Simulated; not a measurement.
# AlN (P6_3mc): V_Al, q = +1, part 2 of 2

Wanted: the geometry of V_Al at charge +1 in AlN (P6_3mc), and the states that it brings. We take a cell of 72 host atoms with 1 Al taken out.

Plane-wave PAW DFT, r2SCAN; relaxation and single points of a defect supercell at fixed charge in a uniform background.

So far: The starting structure; Relaxing the atoms, r2SCAN.

### Step 2. Relaxing the atoms, r2SCAN (continued)

Level of this step: plane-wave PAW DFT, r2SCAN; relaxation of all atoms of a defect supercell at fixed charge in a uniform background; PAW set soft_1.

Relaxation path:

```csv
step,energy less that of the first step (eV),largest force component (eV/Å)
1,0.0000,2.2115
2,-2.2733,1.2468
3,-3.0760,0.2207
4,-3.0875,0.2033
5,-3.1016,0.0808
6,-3.1042,0.0086
7,-3.1042,0.0086
```

The atoms that moved most (Å, from the sites as typed, ahead of the random displacement, the mean shift of all atoms taken out):

```csv
atom,dx,dy,dz,length
N34,0.237,-0.136,-0.065,0.281
N11,-0.224,-0.129,-0.055,0.264
N42,0.001,0.250,-0.048,0.255
N39,-0.006,0.007,0.198,0.198
Al57,0.020,0.043,0.037,0.060
Al26,-0.023,-0.039,0.037,0.059
Al10,-0.011,0.038,0.038,0.055
Al41,-0.037,-0.010,0.036,0.052
```

The largest force component ends at 0.0086 eV/Å, within the tolerance of 0.02 eV/Å. The energy fell by 3.10 eV, counted from the randomly displaced start.

Neighbours of the ideal centre at the end:

```csv
atom,distance (Å)
N39,2.100
N42,2.142
N11,2.148
N34,2.167
N35,3.060
Al36,3.074
Al13,3.078
Al40,3.080
Al44,3.081
Al9,3.085
Al33,3.101
Al10,3.118
Al41,3.118
Al2,3.127
Al57,3.127
Al26,3.128
```

### Step 3. Single point

Defect states can disperse in a cell of this size, so the energy is taken again at a 2×2×2 shifted mesh, on the relaxed structure. This run also reports how far each state near the gap is spread.

The sampling is now a 2×2×2 shifted mesh.

qp1.point/input.yaml reads:

```yaml
crystal:
  checkpoint: "../qp1.relax.run"
  host: checkpoint
total_charge: 1
basis:
  ecutwfc: 500
  xc_grid: 2
hamiltonian:
  xc: r2scan
  pseudopotentials: { kind: paw, paw: { folder: soft_1 } }
kpoints:
  mp_grid: { grid: [2, 2, 2], shift: [0.5, 0.5, 0.5] }
scf:
  occupations: { method: fermi_dirac, width: 0.01 }
  max_iter: 100
output:
  forces: true
  eigenvalues: true
  charged_corrections:
    epsilon: [4.49, 4.49, 4.72]
    static_epsilon: [8.15, 8.15, 9.65]
    defect_position: [0.444444, 0.555556, 0.499602]
  eigenstates: { localisation: true }
  populations: true
checkpoint:
  read: "../qp1.relax.run"
  write: "../qp1.point.run"
  compress: false
  write_wavefunctions: false
  write_every: 100000
```

Started as:

```bash
$ dft run input.yaml --threads 4 --pin off --max-ram 15073MiB --backend cpu --events-out ev --progress --plain --runs-dir out
```

Numbers of over 12 decimals in the logs are rounded to 6 here.

Output:

```text
[...]
crystal.checkpoint: the structure is that of <dir>, a `relax` run, at its step 7: its result, under r2scan at a charge of 1 e; 71 atoms read, 0 with a starting moment; crystal.structure_sha256 for this input is
[...]
Crystal: 71 atoms, lattice volume = 748.907 Å³
Basis set: ecut = 500 eV, 18913 PW (Γ), exchange–correlation on 144×144×150 points (8 copies of the dense FFT grid, shifted against one another)
Bands: 213, of which v1, the nominal top of the filled ones, is band 142 counted from 1 (141 counted from 0)
Symmetry: 1 space group operations
[...]
k-points: 4 of 8 (time reversal used)
[...]
SCF iter  13: F=-32881.326980 eV  HF=-32881.326980 eV  |F-HF|=3.46e-8  |Δ(HF+E_count)|=   5.89e-9  Δρ=2.01e-6  dr2=4.70e-8  dr2_τ=1.68e-9  ethr=3.52e-11  ⟨swp⟩=13.0  Hψ=4424  notcnv=0
SCF 1 converged in 13 iterations: F = -32881.326980 eV  dr2 = 4.70e-8
[...]
SCF converged after 13 iterations
Free energy (F): -32881.326980 eV
[...]
Internal energy: -32881.326977 eV  (E = F + TS)
E sigma→0 (E₀):  -32881.326978 eV
Entropy (-TS):   -0.000003 eV (-0.000 meV/atom)
Fermi energy:    6.748555 eV
[...]
--- Forces (eV/Å), atoms counted from 1 ---
  atom   1  Al     0.08897521    -0.04219539    -0.02994618
  atom   2  Al     0.23647457    -0.03167086     0.14839919
  [... 6 atoms left out ...]
  atom   9  Al    -0.00769833     0.06101311    -0.09918106
  [... 1 atom left out ...]
  atom  11  N      0.00182027     0.06977974    -0.04452353
  [... 1 atom left out ...]
  atom  13  Al     0.08409176     0.01122427     0.02765147
  [... 20 atoms left out ...]
  atom  34  N     -0.00018135    -0.02567021     0.02469309
  atom  35  N     -0.02640024     0.02893351     0.02040927
  atom  36  Al    -0.01475796     0.04386707    -0.02012209
  [... 2 atoms left out ...]
  atom  39  N      0.04890036    -0.06802128     0.09292462
  atom  40  Al    -0.02656380    -0.00802403    -0.08614980
  [... 1 atom left out ...]
  atom  42  N     -0.03866614    -0.02712866    -0.08738290
  [... 1 atom left out ...]
  atom  44  Al     0.02216603    -0.05075171     0.04620689
  [... 27 atoms left out ...]
  max |Σ_I F_I| component: 1.60e-2 eV/Å
[...]
F Makov-Payne    = n/a  (the rows are of the electrons' constant alone; dft place-levels tells what screens the charge)
[...]
--- Band table (eV) ---
[...]
[... further k-points left out ...]
--- Löwdin populations: 71 sites ---
  site symbol       q [e]
     0     Al      1.8525
     1     Al      1.8507
  [... 6 atoms left out ...]
     8     Al      1.8492
  [... 1 atom left out ...]
    10      N      5.7945
  [... 1 atom left out ...]
    12     Al      1.8486
  [... 20 atoms left out ...]
    33      N      5.7815
    34      N      6.0349
    35     Al      1.8489
  [... 2 atoms left out ...]
    38      N      5.8000
    39     Al      1.8491
  [... 1 atom left out ...]
    41      N      5.7945
  [... 1 atom left out ...]
    43     Al      1.8485
  [... 27 atoms left out ...]
  spilling = 0.008288 (of n_electrons = 284.000000)
```

It took 78 s on 4 threads of Arm Neoverse V2, shared host; peak memory 3.8 GiB.

Under r2SCAN at a 2×2×2 shifted mesh the largest force component on this structure is 0.24 eV/Å, so it isn't at rest in these settings.

From eigenstates.tsv, first k-point; energies on the run's zero. The participation number counts the atoms that a state is spread over, of 71; bands count from 0.

```csv
spin,band,energy (eV),occupation,participation,largest share on,share
both,136,6.065,2.00,33.0,N39,0.08
both,137,6.146,2.00,35.3,N62,0.06
both,138,6.209,2.00,39.3,N20,0.04
both,139,6.264,2.00,42.6,N62,0.04
both,140,6.320,2.00,33.0,N42,0.09
both,141,6.466,2.00,13.5,N11,0.21
both,142,6.864,0.00,9.0,N11,0.19
both,143,6.908,0.00,7.3,N34,0.25
both,144,12.675,0.00,62.4,Al18,0.03
both,145,12.729,0.00,62.2,Al52,0.03
both,146,12.848,0.00,65.5,N71,0.02
```

Under r2SCAN at the first k-point of a 2×2×2 shifted mesh, the highest filled state is spread over 14 of 71 atoms, and the lowest empty one, 0.40 eV above it, is spread over 9 of 71 atoms.

Löwdin populations of the atoms near the centre, and their excess over far atoms of the same element, which can also hold differences between inequivalent host sites (the log counts sites from 0):

```csv
atom,distance from the centre (Å),electrons,excess
N39,2.10,5.800,-0.247
N42,2.14,5.794,-0.252
N11,2.15,5.794,-0.252
N34,2.17,5.782,-0.265
N35,3.06,6.035,-0.012
Al36,3.07,1.849,-0.003
Al13,3.08,1.849,-0.003
Al40,3.08,1.849,-0.003
```

From the caveats of place-levels on the r2SCAN run of this state at a 2×2×2 shifted mesh, each cut to its opening words:

- charge +1: it parts from the run at its places by a charge that spreads by about 2 Å along one vector (1.7 Å or more is wide), by the spins about the atoms, where the [...]
- charge +1: its alignment with the host at atomic sites is doubtful: the mean over the far sites moves by -0.1134 eV from their farther parts to their nearer, more than [...]
- charge +1: the host's ions (past the first shell or, of a walk that freed a part, those that it held) aren't shown at rest: they stand up to 0.062 Å off their sites, 0.75 [...]
- charge +1: its displacements don't fall off away from the defect: farther atoms stand 0.011 Å off the host's places

### Step 4. Results

| Item | Value |
| --- | --- |
| charge | +1 |
| total moment | none, the run has no spin polarisation |
| energy over the lowest state of this charge, uncorrected | 1.38 eV |
| energy gained in the first finished relaxation of this state as set up | 3.10 eV, from the randomly displaced start |
| largest displacement from the ideal sites | 0.28 Å |
| atoms nearest to the centre | N 2.10, N 2.14, N 2.15, N 2.17, N 3.06, Al 3.07, Al 3.08, Al 3.08, Al 3.08, Al 3.09, Al 3.10, Al 3.12, Al 3.12, Al 3.13 Å |
| correction by place-levels, image charge and alignment (r2SCAN) | -0.11 eV |
| highest filled state at the first k-point | spread over 14 of 71 atoms |
| lowest empty state at the first k-point | 0.40 eV above it, spread over 9 of 71 atoms |

At charge +1 the cell relaxes by 3.10 eV from its start (a figure that depends in part on that start) in its first finished relaxation; after the last one (r2SCAN) atoms stand up to 0.28 Å from the ideal sites; at the first k-point the highest filled state is spread over 14 of 71 atoms and the lowest empty one lies 0.40 eV above it. place-levels (r2SCAN) holds charge +1 at 2 μB (lowest) and 0 μB (1.31 eV over the lowest), and puts (+1/0) at 0.30 eV above the valence top, with a gap of 4.88 eV. Another run of this charge, with another spin or start, lies 1.38 eV lower under r2SCAN at a 2×2×2 shifted mesh, so this is not the ground state. The energy fell by 3.104 eV from the randomly displaced start; against the sites as typed, N34 ends farthest off, by 0.28 Å, once the mean shift is taken out. Keep in mind: r2SCAN makes the gap too small and tends to spread out bound carriers; force components of up to 0.24 eV/Å remain in a run at the final settings.

[Logs are printed without paths, hosts, clocks, repeated set-up lines and the standing remarks that a program may print on its own settings, such as how far it seeks lower states.]

[Hosts, paths, dates, database ids (printed as entryN), source tags and the programs' standing remarks are cut or masked in the printed files.]

[A defect's name tells the site on which it was built; relaxed atoms can leave that site.]

[For some hosts the program warned that the k-mesh of the response run may be too coarse for force constants and the static dielectric constant; such warnings are not shown here.]
